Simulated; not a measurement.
# F_i (8-fold void) in KF (Fm-3m), charge +1, part 2 of 2

One charge state (+1) of a self-interstitial in KF (Fm-3m), run in a cell of 54 host atoms with 1 F put in.

Plane-wave PAW DFT, PBEsol; relaxation and single points of a defect supercell at fixed charge in a uniform background.

So far. Step 2 (Relaxation, PBEsol): Among the atoms that came to bonding distance: F32–F55 1.72 Å (from 2.30); F44–F55 1.72 Å (from 2.30).

## (3) Single point

Level of this step: plane-wave PAW DFT, PBEsol; single point of a charged defect supercell on the structure relaxed with PBEsol; PAW set soft_1.

Defect states can disperse in a cell of this size, so the energy is taken again at a 2×2×2 shifted mesh, on the relaxed structure. This run also reports how far each state near the gap is spread.

The sampling is now a 2×2×2 shifted mesh.

File qp1.point/input.yaml:

```yaml
crystal:
  checkpoint: "../qp1.relax_smeared.run"
  host: checkpoint
total_charge: 1
basis:
  ecutwfc: 420
  xc_grid: 2
hamiltonian:
  xc: pbesol
  pseudopotentials: { kind: paw, paw: { folder: soft_1 }, xc_functional: pbe }
kpoints:
  mp_grid: { grid: [2, 2, 2], shift: [0.5, 0.5, 0.5] }
scf:
  occupations: { method: fermi_dirac, width: 0.01 }
  max_iter: 80
output:
  forces: true
  eigenvalues: true
  charged_corrections:
    epsilon: 2.02
    static_epsilon: 6.21
    defect_position: [0.75, 0.75, 0.083333]
  eigenstates: { localisation: true }
  populations: true
  band_densities: [{ bands: [v1, v1] }, { bands: [c1, c1] }]
  write_density: true
  write_potential: true
  volumetric_format: npy
checkpoint:
  read: "../qp1.relax_smeared.run"
  write: "../qp1.point.run"
  compress: false
  write_wavefunctions: false
  write_every: 100000
```

The run is started by

```bash
dft run input.yaml --threads 4 --pin off --max-ram 7536MiB --backend cpu --events-out ev --progress --plain --runs-dir out
```

Numbers of over 12 decimals in the logs are rounded to 6 here.

Output:

```text
[...]
crystal.checkpoint: the structure is that of <dir>, a `relax` run, at its step 12: its result, under pbesol at a charge of 1 e; 55 atoms read, 0 with a starting moment; crystal.structure_sha256 for this input is
[...]
Crystal: 55 atoms, lattice volume = 1009.949 Å³
Basis set: ecut = 420 eV, 19795 PW (Γ), exchange–correlation on 160×160×160 points (8 copies of the dense FFT grid, shifted against one another)
Bands: 274, of which v1, the nominal top of the filled ones, is band 219 counted from 1 (218 counted from 0)
Symmetry: 1 space group operations
[...]
k-points: 4 of 8 (time reversal used)
[...]
Stability of the state it starts from, as read at its close in the unpolarized treatment: not read negative (Ritz values of 1 − χ₀K, real part plus size of imaginary part, from 1.1 to 1.2, by its mixing steps under no symmetry)
[...]
iter 1 solved again at ethr=8.17e-8 eV; its pass at ethr=3.10e-3 eV (dr2=3.58e-4 eV) is discarded
[...]
SCF iter   8: F=-63414.766853 eV  HF=-63414.766853 eV  |F-HF|=5.24e-10  |Δ(HF+E_count)|=   8.83e-9  Δρ=1.01e-6  dr2=8.35e-9  ethr=2.28e-11  ⟨swp⟩=11.0  Hψ=5935  notcnv=0
SCF 1 converged in 8 iterations: F = -63414.766853 eV  dr2 = 8.35e-9
[...]
SCF converged after 8 iterations
Free energy (F): -63414.766853 eV
[...]
Internal energy: -63414.766853 eV  (E = F + TS)
E sigma→0 (E₀):  -63414.766853 eV
Fermi energy:    1.836080 eV
[...]
--- Forces (eV/Å), atoms counted from 1 ---
  atom   1  K      0.00112656     0.00107350     0.00114734
  atom   2  F      0.00085279    -0.00077292    -0.00021657
  [... 9 atoms left out ...]
  atom  12  F     -0.00058789    -0.00151167     0.00144271
  atom  13  K     -0.00176755     0.00148296     0.00066383
  [... 18 atoms left out ...]
  atom  32  F     -0.00541377     0.00573057    -0.00122630
  [... 4 atoms left out ...]
  atom  37  K      0.00093099    -0.00113531    -0.00051191
  [... 6 atoms left out ...]
  atom  44  F      0.00726001    -0.00738501    -0.00112845
  [... 4 atoms left out ...]
  atom  49  K     -0.00086795    -0.00111940     0.00034898
  atom  50  F      0.00024592     0.00041659    -0.00012370
  atom  51  K      0.00153126     0.00099993     0.00033590
  [... 2 atoms left out ...]
  atom  54  F     -0.00041885    -0.00011072    -0.00016548
  atom  55  F     -0.00004233    -0.00160026     0.00025840
  max |Σ_I F_I| component: 8.24e-5 eV/Å
--- Charged-cell corrections in eV (Makov–Payne, q = +1.000 e, ε = 2.020 of the electrons, 6.210 with the ions) ---
[...]
E_corr1          = +1.026070  (monopole, q²α_M/2εL)
  F Makov-Payne    = n/a  (the rows are of the electrons' constant alone; dft place-levels tells what screens the charge)
[...]
--- Band table (eV) ---
[...]
[... further k-points left out ...]
--- Löwdin populations: 55 sites ---
  site symbol       q [e]
     0      K      8.1404
     1      F      7.7683
  [... 9 atoms left out ...]
    11      F      7.7710
    12      K      8.1405
  [... 18 atoms left out ...]
    31      F      7.3437
  [... 4 atoms left out ...]
    36      K      8.1405
  [... 6 atoms left out ...]
    43      F      7.3425
  [... 4 atoms left out ...]
    48      K      8.1348
    49      F      7.7718
    50      K      8.1348
  [... 2 atoms left out ...]
    53      F      7.7718
    54      F      7.0956
  spilling = 0.004943 (of n_electrons = 438.000000)
--- Band densities, each state counted as filled ---
  window                                       electrons  max residual (eV)  cut levels
  bands: [v1, v1]                               2.000000            3.3e-10           0
  bands: [c1, c1]                               2.000000             1.2e-4           0
```

Run time: 88 s. Hardware: 4 threads of Arm Neoverse V1, shared host; peak memory 4.8 GiB.

Under PBEsol at a 2×2×2 shifted mesh the largest force component on this structure is 0.01 eV/Å.

States next to the filling edge at the first k-point, on the run's own zero (eigenstates.tsv). The participation number counts the atoms that a state is spread over, of 55; bands count from 0.

```tsv
spin	band	energy (eV)	occupation	participation	largest share on	share
both	213	1.578	2.00	19.8	F30	0.09
both	214	1.591	2.00	10.4	F30	0.19
both	215	1.599	2.00	19.4	F52	0.09
both	216	1.615	2.00	19.4	F50	0.06
both	217	1.622	2.00	15.9	F30	0.12
both	218	1.635	2.00	19.4	F30	0.06
both	219	2.045	0.00	3.1	F55	0.41
both	220	7.980	0.00	54.2	F32	0.02
both	221	9.295	0.00	53.0	F32	0.03
both	222	9.761	0.00	29.3	F32	0.09
both	223	9.896	0.00	48.9	F28	0.03
```

Under PBEsol at the first k-point of a 2×2×2 shifted mesh, the highest filled state is spread over 19 of 55 atoms, and the lowest empty one, 0.41 eV above it, is spread over 3 of 55 atoms.

Löwdin populations of the atoms near the centre, and their excess over far atoms of the same element, which can also hold differences between inequivalent host sites (the log counts sites from 0):

```tsv
atom	distance from the centre (Å)	electrons	excess
F55	1.30	7.096	-0.675
F32	2.15	7.344	-0.427
F44	2.17	7.342	-0.429
K13	2.30	8.140	0.000
K37	2.30	8.140	0.000
F54	2.34	7.772	0.001
F50	2.35	7.772	0.001
K49	2.74	8.135	-0.006
```

Smooth density of the highest filled band in the ac plane at fractional y = 0.750, through the centre.

Values in units of 1e-2 Å⁻³, 13 rows by 16 columns, each cell a mean:
```
0.0 0.0 0.1 0.1 0.0 0.0 0.0 0.0 0.0 0.0 0.0 0.0 0.0 0.1 0.0 0.0
0.0 0.0 0.2 0.8 0.2 0.0 0.0 0.0 0.0 0.0 0.0 0.0 0.0 0.6 0.7 0.1
0.0 0.0 0.1 0.4 0.3 0.0 0.0 0.0 0.0 0.0 0.0 0.0 0.0 0.2 0.7 0.2
0.0 0.0 0.0 0.0 0.0 0.0 0.0 0.0 0.0 0.0 0.0 0.0 0.0 0.0 0.0 0.0
0.0 0.0 0.1 0.0 0.0 0.0 0.0 0.0 0.0 0.0 0.0 0.0 0.1 0.2 0.0 0.1
0.0 0.0 0.3 0.9 0.2 0.0 0.0 0.0 0.1 0.0 0.0 0.0 0.1 1.1 0.8 0.1
0.0 0.0 0.1 1.0 0.6 0.1 0.0 0.0 0.0 0.0 0.0 0.0 0.0 0.6 1.5 0.3
0.0 0.0 0.0 0.1 0.1 0.0 0.0 0.0 0.0 0.0 0.0 0.0 0.0 0.0 0.2 0.1
0.0 0.0 0.0 0.0 0.0 0.0 0.0 0.0 0.0 0.0 0.0 0.0 0.0 0.0 0.0 0.0
0.0 0.0 0.1 0.2 0.0 0.0 0.0 0.0 0.0 0.0 0.0 0.0 0.0 0.3 0.2 0.0
0.0 0.0 0.2 1.1 0.5 0.0 0.0 0.0 0.0 0.0 0.0 0.0 0.0 0.5 1.0 0.2
0.0 0.0 0.0 0.3 0.3 0.1 0.0 0.0 0.0 0.0 0.0 0.0 0.0 0.1 0.2 0.1
0.0 0.0 0.0 0.0 0.0 0.0 0.0 0.0 0.0 0.0 0.0 0.0 0.0 0.0 0.0 0.0
```
Columns run along a (11.3 Å), rows up along c (11.3 Å).

Smooth density of the lowest empty band in the ac plane at fractional y = 0.750, through the centre.

Ten steps, logarithmic in the rise over the least value, from '0' (0.00 Å⁻³) to '9' (0.16 Å⁻³), each cell a mean:
```
00000000000000000000000000000000
00000000000000000000000000000000
00000000000000000000000000000000
00000000000000000000000000000000
00000000000000000000000000000000
00000000000000000000000000000000
00000000000000000000000000000000
00000000000000000000000000000000
00000000000000000000000000000000
00000000000000000000000000000000
00000000000000000000000000000000
00000000000000000000000000000000
00000000000000000000000000000000
00000000000000000000000000000000
00000000000000000000000000000000
00000000000000000000000000000000
00000000000000000000000000000000
00000000000000013310000000000000
00000000000000037852310000000000
00000000000000027986762000000000
00000000000000003665984000000000
00000000000000000112664000000000
00000000000000000000122000000000
00000000000000000000000000000000
```
Columns run along a (11.3 Å), rows up along c (11.3 Å).

Valence density in the ac plane at fractional y = 0.750, through the centre. It is the smooth field of the valence electrons, not physical close to the nuclei.

Ten even steps from '_' (0.0 e/Å³) to '@' (1.9 e/Å³), each cell a mean:
```
##--__________..--****--..__________..--==::______________::**@@
**--..____..____..--==--..__________..==**++::______..____..::++
....____..::::..____....______..........--==--..__..::--::____..
__________..::::..____________..::::..__......______::----..____
____________....__________________....________________..::..____
________________________________________________________________
______________......________________......________________....__
..____________..==++==..____________..====::..____________::----
++::__________..--****==..__________..==****--____________..==**
==::..____..____..::==--..____....____..--==--..____....____::==
....____..::::..______..______..::....____....____..::--::..____
__________::----..______________..::..______________..----..____
____________..::..________________....________________......____
____________________________________......______________________
________________....________________..==++--..____________......
::______________::--::..____________..--****--____________::====
++::____________::====::..____________..::--::..__________..==**
==::..____....____..::::..____......________..____......____..--
....____..::--::______________::====::..__________..::--::..____
__________..----..____________..--**++--::..________..----..____
____________......______________..::--------..________......____
______________________________________....::..__________________
______________......______________________________________..::..
--____________..--==--..______________..________________..--****
```
Columns run along a (11.3 Å), rows up along c (11.3 Å).

From the caveats of place-levels on the PBEsol run of this state at a 2×2×2 shifted mesh, each cut to its opening words:

- charge +1: its displacements don't fall off away from the defect: farther atoms stand 0.049 Å off the host's places

## (4) Results

```json
{"charge": "+1", "total moment": "none, the run has no spin polarisation", "energy gained in the first finished relaxation of this state as set up": "1.32 eV, from the start as set up", "largest displacement from the places given at the start": "1.30 Å", "neighbours of F55": "F 1.72, F 1.72, K 2.41, K 2.41, F 3.25, F 3.25, F 3.26, F 3.26, K 3.26, K 3.26, K 3.28, K 3.28 Å", "highest filled state at the first k-point": "spread over 19 of 55 atoms", "lowest empty state at the first k-point": "0.41 eV above it, spread over 3 of 55 atoms"}
```

In words: At charge +1 the cell relaxes by 1.32 eV from its start (a figure that depends in part on that start) in its first finished relaxation; after the last one (PBEsol) atoms stand up to 1.30 Å from the places given at the start; at the first k-point the highest filled state is spread over 19 of 55 atoms and the lowest empty one lies 0.41 eV above it. place-levels (PBEsol) holds charge +1 at 0 μB (lowest) and 2 μB (0.02 eV over the lowest), and puts (+1/0) at -0.21 eV above the valence top, with a gap of 6.15 eV. The energy fell by 1.316 eV from the randomly displaced start; against the sites as typed, F55 ends farthest off, by 1.30 Å, once the mean shift is taken out. F55 ends 1.30 Å from where it was put, so the defect's name tells the start alone. Against a neutral run at the same places, place-levels reads the difference in charge as narrow (1.51 Å where it is widest against the cell, wide from 1.59 Å); the carrier so read can be that of either run. Fixed occupations did not converge here, and a width of 0.01 eV did. Limits: PBEsol makes the gap too small and tends to spread out bound carriers.

[Logs are printed without paths, hosts, clocks, repeated set-up lines and the standing remarks that a program may print on its own settings, such as how far it seeks lower states.]

[Hosts, paths, dates, database ids (printed as entryN), source tags and the programs' standing remarks are cut or masked in the printed files.]

[A defect's name tells the site on which it was built; relaxed atoms can leave that site.]

[For some hosts the program warned that the k-mesh of the response run may be too coarse for force constants and the static dielectric constant; such warnings are not shown here.]
